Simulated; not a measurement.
# LiBeBO3 (P-1):B_Be, thermodynamic levels from a 96-atom cell

Aim: at which Fermi levels does B_Be in LiBeBO3 (P-1) change its charge? The model is a cell of 96 host atoms with 1 Be taken out and 1 B put in.

Method: place-levels on PBEsol runs: charge-transition levels and formation energies with image-charge correction and potential alignment at the atomic sites; PAW set soft_1.

### 1. The structure

The cell holds 96 atoms: 16 Li, 15 Be, 17 B and 48 O. Cell: a = 9.233 Å, b = 9.349 Å, c = 11.702 Å, α = 68.2°, β = 72.1°, γ = 61.1°. It derives from LiBeBO3 (space group P-1). Nearest the centre at fractional (0.679, 0.364, 0.422): B51 at 0.00 Å, O79 at 1.57 Å, O57 at 1.62 Å, O59 at 1.66 Å, O72 at 1.72 Å, Be64 at 2.34 Å, B18 at 2.60 Å, B53 at 2.65 Å.

Screening for the image-charge correction: ε∞ = principal values (2.58, 2.85, 2.88), ε0 = principal values (5.65, 5.83, 6.81), computed on the host (DFPT, PBEsol).

The cell's shortest repeat is 9.2 Å.

### 2. What was run first

Levels follow from differences of total energies between charge states, each relaxed by itself.

Each atom starts 0.05 Å or so off its site in a random direction. Forces are taken at one point at (¼, ¼, ¼). The cell holds 1 electron fewer than the neutral one, with a uniform background that keeps it neutral on the whole.

The sampling was tested on the host first: at the k-points planned (1x1x1 shifted 0.25 0.25 0.25) its energy lies 0.000 eV an atom from the dense-mesh value, under the bound of 0.02 eV set for this test; that bounds the host's error, not the defect's.

One of the inputs; charge, spin and start change from state to state.

Input file qp1.relax/input.yaml:

```yaml
crystal:
  lattice:
    - [4.61668045, -0.00276014, 0.00357639]
    - [2.2582644, 4.09288163, -0.02612399]
    - [1.79108781, 1.52751063, 5.35662303]
  atoms:
    - { symbol: Li, position: [0.74320248, 0.13002834, 0.66278072] }
    - { symbol: Li, position: [0.25679752, 0.86997166, 0.33721928] }
    - { symbol: Be, position: [0.35708613, 0.72730762, 0.84405118] }
    - { symbol: Be, position: [0.64291387, 0.27269238, 0.15594882] }
    - { symbol: B, position: [0.0697098, 0.40312346, 0.76949273] }
    - { symbol: B, position: [0.9302902, 0.59687654, 0.23050727] }
    - { symbol: O, position: [0.33005692, 0.09934023, 0.76045475] }
    - { symbol: O, position: [0.66994308, 0.90065977, 0.23954525] }
    - { symbol: O, position: [0.1231854, 0.69092262, 0.70788961] }
    - { symbol: O, position: [0.8768146, 0.30907738, 0.29211039] }
    - { symbol: O, position: [0.74216276, 0.42321668, 0.83961375] }
    - { symbol: O, position: [0.25783724, 0.57678332, 0.16038625] }
  supercell: [2, 2, 2]
  defects: [{ substitution: { at: 50, symbol: B } }]
total_charge: 1
basis:
  ecutwfc: 420
  xc_grid: 2
hamiltonian:
  xc: pbesol
  pseudopotentials: { kind: paw, paw: { folder: soft_1 }, xc_functional: pbe }
kpoints:
  mp_grid: { grid: [1, 1, 1], shift: [0.25, 0.25, 0.25] }
scf:
  occupations: { method: fixed }
  max_iter: 100
output:
  forces: true
  charged_corrections:
    epsilon: [[2.82, -0.01, -0.08], [-0.01, 2.88, -0.01], [-0.08, -0.01, 2.61]]
    static_epsilon: [[5.74, -0.09, 0.01], [-0.09, 5.74, 0.04], [0.01, 0.04, 6.81]]
relax:
  f_tol: 0.02
  max_steps: 80
  random_displacement: { amplitude: 0.05, seed: 4169 }
checkpoint:
  write: "../qp1.relax.run"
  compress: false
  write_wavefunctions: true
  write_every: 100000
```

Started as:

```bash
dft run input.yaml --threads 4 --pin off --max-ram 7536MiB --backend cpu --events-out ev --progress --plain --runs-dir out
```

Defect states can disperse in a cell of this size, so the energy is taken again at a 2×2×2 shifted mesh, on the relaxed structure.

The run of this state that the levels use, under PBEsol:

Input file qp1.point/input.yaml:

```yaml
crystal:
  checkpoint: "../qp1.relax.run"
  host: checkpoint
total_charge: 1
basis:
  ecutwfc: 420
  xc_grid: 2
hamiltonian:
  xc: pbesol
  pseudopotentials: { kind: paw, paw: { folder: soft_1 }, xc_functional: pbe }
kpoints:
  mp_grid: { grid: [2, 2, 2], shift: [0.5, 0.5, 0.5] }
scf:
  occupations: { method: fermi_dirac, width: 0.01 }
  max_iter: 100
output:
  forces: true
  eigenvalues: true
  charged_corrections:
    epsilon: [[2.82, -0.01, -0.08], [-0.01, 2.88, -0.01], [-0.08, -0.01, 2.61]]
    static_epsilon: [[5.74, -0.09, 0.01], [-0.09, 5.74, 0.04], [0.01, 0.04, 6.81]]
    defect_position: [0.678543, 0.363654, 0.422026]
  eigenstates: { localisation: true }
  populations: true
  band_densities: [{ bands: [v1, v1] }, { bands: [c1, c1] }]
  write_density: true
  write_potential: true
  volumetric_format: npy
  elf: true
checkpoint:
  read: "../qp1.relax.run"
  write: "../qp1.point.run"
  compress: false
  write_wavefunctions: false
  write_every: 100000
```

Relaxations under PBEsol at one point at (¼, ¼, ¼); times on 4 threads of Arm Neoverse V1, shared host:

```csv
charge,moment (μB),occupations,outcome,steps,largest displacement against the far atoms (Å),time
0,1,fixed,converged,8,0.36,3.1 min
+1,0,fixed,converged,8,0.16,97 s
```

Single points under PBEsol at a 2×2×2 shifted mesh; times on 4 threads of Arm Neoverse V1, shared host:

```csv
charge,moment (μB),occupations,outcome,time
0,1,fermi-dirac,converged,3.6 min
+1,0,fermi-dirac,converged,91 s
```

Distances (Å) from B51 to the nearest atoms after relaxation with PBEsol:

```csv
charge,moment (μB),1.,2.,3.,4.,5.,6.
0,1,O 1.44,O 1.46,O 1.54,O 1.55,Be 2.34,B 2.56
+1,0,O 1.45,O 1.48,O 1.52,O 1.54,Be 2.33,B 2.54
```

### 3. Placing the levels, PBEsol

A charged cell interacts with its images and the background, and its potential has another zero than the host's. place-levels removes the first by a point-charge model, screened by the static dielectric constant since the ions have relaxed around the charge, and the second by comparing potentials at atoms far from the defect.

The host is a run of the defect-free crystal in the same cutoffs, grids and k-points, so that basis and sampling errors cancel in part in the differences. The host is run in a cell of 12 atoms on a matching mesh. Its band edges are searched through the zone by a band path, so the gap is smaller than, or equal to, that on the mesh. Chemical potentials are energies per atom of Be (hcp) and B (alpha-rhombohedral (B12)), run with the same functional and cutoff.

Input file levels.point.yaml:

```yaml
host:
  run: host.point.run
states: [q0_M1.point.run, qp1.point.run]
geometry_from:
  q0_M1.point.run: q0_M1.relax.run
  qp1.point.run: qp1.relax.run
  host.point.run: host.relax.run
chemical_potentials:
  Be:
    energy: -90.352564
    dataset: "<sha256 of the dataset>"
  B:
    energy: -152.669504
    dataset: <sha256 of the dataset>
epsilon:
  - [2.82, -0.01, -0.08]
  - [-0.01, 2.88, -0.01]
  - [-0.08, -0.01, 2.61]
static_epsilon:
  - [5.74, -0.09, 0.01]
  - [-0.09, 5.74, 0.04]
  - [0.01, 0.04, 6.81]
vertical:
  - { from: qp1.point.run, to: qp1.point_neutral.run }
```

Started as:

```bash
dft place-levels levels.point.yaml -- --threads 4 --pin off --max-ram 7536MiB
```

Numbers of over 12 decimals in the logs are rounded to 6 here.

Output:

```text
[... repeated set-up lines and file paths are left out, and long positions are rounded to six places ...]
(+1/0) 4.871 eV above the valence edge, 1.266 eV under the conduction edge
formation energy of charge +1: -1.025 eV with the Fermi level at the valence edge
formation energy of charge 0: +3.846 eV with the Fermi level at the valence edge
vertical +1 to 0: no energy, since no alignment is typed
  the change from vertical[0].from (qp1.point.run) to vertical[0].to (qp1.point_neutral.run): by its potential at epsilon [[2.82, -0.01, -0.08], [-0.01, 2.88, -0.01], [-0.08, -0.01, 2.61]] it stands at 0.511 0.276 0.468, with an rms radius of about 4.2 Å (1.7 [...]
  edges by pbesol, gap 6.137 eV; the host is sampled to repeats of 18.90 Å
  the defect's cells are sampled to repeats of 18.90 Å, like sampling
  charge +1: -34245.6264 eV with its correction of +0.367 eV, at epsilon [[5.74, -0.09, 0.01], [-0.09, 5.74, 0.04], [0.01, 0.04, 6.81]], aligned at sites: +0.0049 eV, mean over 52 atomic sites at or beyond 4.62 Å from the defect at [0.6785, 0.3637, 0.4220], [...]
  charge 0: +0.000 eV for its dipole among its images, +0.151 omitted
  of states[1] (qp1.point.run): it parts from the run at its places by a charge that spreads by about 2.3 Å along one vector (1.4 Å or more is wide), by its potential at epsilon [[2.82, -0.01, -0.08], [-0.01, 2.88, -0.01], [-0.08, -0.01, 2.61]], taken for [...]
  of states[0] (q0_M1.point.run): the far atoms show a dipole or second moment of the defect's charge, for which the correction takes or leaves out 0.151 eV: further moments aren't read, and the relaxed atoms' own pattern can pass for one, so compare a larger [...]
  of vertical[0].from (qp1.point.run): its displacements don't fall off away from the defect: farther atoms stand 0.031 Å off the host's places. [...]
  vertical[0].to (qp1.point_neutral.run): levels filled in part (TS 0.003 eV): its energy is of no whole electron's
  of vertical[0].to (qp1.point_neutral.run): its displacements don't fall off away from the defect: farther atoms stand 0.031 Å off the host's places. [...]
```

The job ended after 0.25 s (4 threads of Arm Neoverse V1, shared host).

Under PBEsol the gap is 6.14 eV, (+1/0) 4.87 eV.

Levels between the charges placed, in eV above the valence top:

```csv
,gap (eV),(+1/0)
PBEsol,6.14,4.87
```

Corrections by state:

```csv
charge,moment (μB),image terms and alignment (eV),band filling (eV),ε used,"over the lowest of its charge, as the program ranks them, band filling apart (eV)"
+1,0.0,0.367,-,"principal values (5.65, 5.83, 6.81)",0.000
0,1.0,0.000,-,-,0.000
```

The charged structures listed were also run neutral, and place-levels reads from each pair, by the potential or the spins, how wide the charge is by which they differ; that can be the carrier of either run.

```csv
charge,rms radius (Å),spread where it is widest against the cell (Å),wide from (Å),reading
+1,4.2,2.26,1.37,wide
```

The neutral runs of these pairs need not share the spin of the lowest neutral state, and very wide values only mean spread over the cell.

From the program's caveats on the states, each cut to its opening words:

- charge +1: it parts from the run at its places by a charge that spreads by about 2.3 Å along one vector (1.4 Å or more is wide), by its potential at epsilon [[2.82, [...]
- charge +1: its displacements don't fall off away from the defect: farther atoms stand 0.031 Å off the host's places
- charge 0 (1 μB): the far atoms show a dipole or second moment of the defect's charge, for which the correction takes or leaves out 0.151 eV: further moments aren't read, and [...]
- charge 0 (1 μB): its displacements don't fall off away from the defect: farther atoms stand 0.039 Å off the host's places

Chemical potentials of the elements' reference phases, run alike. Formation energy by charge state (elemental references; gap 6.14 eV):

```csv
charge,at valence top (eV),at conduction bottom (eV),correction included (eV)
+1,-1.03,5.11,0.37
0,3.85,3.85,0.00
```

Fermi level (eV), lowest formation energy (eV) and a bar from the least value:
```
     0.00      -1.03 
     0.56      -0.47 ###
     1.11       0.09 #######
     1.67       0.65 ##########
     2.23       1.20 ##############
     2.79       1.76 #################
     3.35       2.32 #####################
     3.91       2.88 ########################
     4.46       3.44 ###########################
     5.02       3.85 ##############################
     5.58       3.85 ##############################
     6.14       3.85 ##############################
```

### 4. The same at the relaxations' own k-points

The relaxations' own energies give the levels at their sampling, for comparison.

Input file levels.relax_mesh.yaml:

```yaml
host:
  run: host.relax.run
states: [q0_M1.relax.run, qp1.relax.run]
chemical_potentials:
  Be:
    energy: -90.352564
    dataset: "<sha256 of the dataset>"
  B:
    energy: -152.669504
    dataset: <sha256 of the dataset>
```

Started as:

```bash
dft place-levels levels.relax_mesh.yaml -- --threads 4 --pin off --max-ram 7536MiB
```

Output:

```text
(+1/0) 4.863 eV above the valence edge, 1.274 eV under the conduction edge
formation energy of charge +1: -1.022 eV with the Fermi level at the valence edge
formation energy of charge 0: +3.841 eV with the Fermi level at the valence edge
  edges by pbesol, gap 6.136 eV; the host is sampled to repeats of 9.45 Å
[... the lines on each state left out ...]
```

Run time: 0.1 s. Hardware: 4 threads.

Levels between neighbouring charges, in eV above the valence top:

```csv
,gap (eV),(+1/0)
"one point at (¼, ¼, ¼)",6.14,4.86
a 2×2×2 shifted mesh,6.14,4.87
```

Going from one point at (¼, ¼, ¼) to a 2×2×2 shifted mesh moves the levels that carry no band-filling term by up to 0.01 eV and formation energies against the elements by up to 0.01 eV.

### 5. Placing the levels, r2SCAN

r2SCAN on the same structure is run to see how far the result rests on the functional, though not on the errors that semilocal functionals share; the sampling changes too, to one point at (¼, ¼, ¼), so differences hold both changes.

qp1.r2scan/input.yaml, as its differences from qp1.point/input.yaml of step 2:

```diff
@@ -5,9 +5,9 @@
 basis:
-  ecutwfc: 420
+  ecutwfc: 500
   xc_grid: 2
 hamiltonian:
-  xc: pbesol
-  pseudopotentials: { kind: paw, paw: { folder: soft_1 }, xc_functional: pbe }
+  xc: r2scan
+  pseudopotentials: { kind: paw, paw: { folder: soft_1 } }
 kpoints:
-  mp_grid: { grid: [2, 2, 2], shift: [0.5, 0.5, 0.5] }
+  mp_grid: { grid: [1, 1, 1], shift: [0.25, 0.25, 0.25] }
 scf:
@@ -30,4 +30,3 @@
 checkpoint:
-  read: "../qp1.relax.run"
-  write: "../qp1.point.run"
+  write: "../qp1.r2scan.run"
   compress: false
```

Run time: 44 s. Hardware: 4 threads; peak memory 2.1 GiB; 2.8 min of CPU time.

Input file levels.r2scan.yaml:

```yaml
host:
  run: host.r2scan.run
states: [q0_M1.r2scan.run, qp1.r2scan.run]
geometry_from:
  q0_M1.r2scan.run: q0_M1.relax.run
  qp1.r2scan.run: qp1.relax.run
  host.r2scan.run: host.relax.run
chemical_potentials:
  Be:
    energy: -93.340556
    dataset: "<sha256 of the dataset>"
  B:
    energy: -156.554104
    dataset: <sha256 of the dataset>
```

Started as:

```bash
dft place-levels levels.r2scan.yaml -- --threads 4 --pin off --max-ram 7536MiB
```

Output:

```text
(+1/0) 5.280 eV above the valence edge, 1.688 eV under the conduction edge
formation energy of charge +1: -1.025 eV with the Fermi level at the valence edge
formation energy of charge 0: +4.255 eV with the Fermi level at the valence edge
  edges by r2scan, gap 6.968 eV; the host is sampled to repeats of 9.45 Å
[... the lines on each state left out ...]
```

Run time: 0.18 s. Hardware: 4 threads.

Under r2SCAN the gap is 6.97 eV, (+1/0) 5.28 eV.

### 6. What a wrong or other choice does

The levels are placed again with one choice changed, to see how much they rest on it.

Input file levels.try0.yaml:

```yaml
host:
  run: host.point.run
states: [q0_M1.point.run, qp1.point.run]
geometry_from:
  q0_M1.point.run: q0_M1.relax.run
  qp1.point.run: qp1.relax.run
  host.point.run: host.relax.run
chemical_potentials:
  Be:
    energy: -90.352564
    dataset: "<sha256 of the dataset>"
  B:
    energy: -152.669504
    dataset: <sha256 of the dataset>
epsilon: 3.68
static_epsilon: 8.08
vertical:
  - { from: qp1.point.run, to: qp1.point_neutral.run }
```

Started as:

```bash
dft place-levels levels.try0.yaml -- --threads 4 --pin off --max-ram 7536MiB
```

Output:

```text
(+1/0) 4.937 eV above the valence edge, 1.200 eV under the conduction edge
formation energy of charge +1: -1.092 eV with the Fermi level at the valence edge
formation energy of charge 0: +3.846 eV with the Fermi level at the valence edge
vertical +1 to 0: no energy, since no alignment is typed
  edges by pbesol, gap 6.137 eV; the host is sampled to repeats of 18.90 Å
[... the lines on each state left out ...]
```

It took 0.25 s on 4 threads.

The change: dielectric constants a third too high.

Levels in eV above the valence top; the changed ones are not the defect's:

```csv
,gap (eV),(+1/0)
changed,6.14,4.94
as set up,6.14,4.87
```

The largest shift is 0.07 eV.

### 7. The ladder

Levels between neighbouring charges, in eV above each run's own valence top:

```csv
,gap (eV),(+1/0),CPU time a state at this stage (restarts are quicker than cold starts)
"PBEsol, 2×2×2 shifted mesh",6.14,4.87,9.5 min
"r2SCAN on PBEsol structures, (¼, ¼, ¼)",6.97,5.28,5.4 min
```

### 8. Outcome

| Item | Value |
| --- | --- |
| gap of the host | 6.14 eV (PBEsol) |
| level (plus 1/0) | 4.87 eV above the valence top |
| lowest of the charges placed, just above the valence top (0.02 eV) | +1 |
| lowest of the charges placed, just below the conduction bottom (0.02 eV) | 0 |
| lowest formation energy at mid-gap of the charges run, elemental references | 2.04 eV |

In words: Of the charges placed (0 and +1), the lowest changes at 4.87 eV (+1/0) above the valence top, in a gap of 6.14 eV. Charges above +1 and below 0 were not placed, so these runs say nothing of levels that involve them. States placed: +1 at 0 μB; 0 at 1 μB. Other spin states or structures, where not listed, weren't placed. Going from one point at (¼, ¼, ¼) to a 2×2×2 shifted mesh moves the levels that carry no band-filling term by up to 0.01 eV and formation energies against the elements by up to 0.01 eV. Keep in mind: PBEsol makes the gap too small and tends to spread out bound carriers; where a gas molecule sets a chemical potential or the host's formation energy, its binding is uncorrected.

[Logs are printed without paths, hosts, clocks, repeated set-up lines and the standing remarks that a program may print on its own settings, such as how far it seeks lower states.]

[Hosts, paths, dates, database ids (printed as entryN), source tags and the programs' standing remarks are cut or masked in the printed files.]

[Where a table of states has a column of steps, it counts the stored structures, which are thinned; the runs took as many ionic steps or more.]

[A defect's name tells the site on which it was built; relaxed atoms can leave that site.]

[For some hosts the program warned that the k-mesh of the response run may be too coarse for force constants and the static dielectric constant; such warnings are not shown here.]
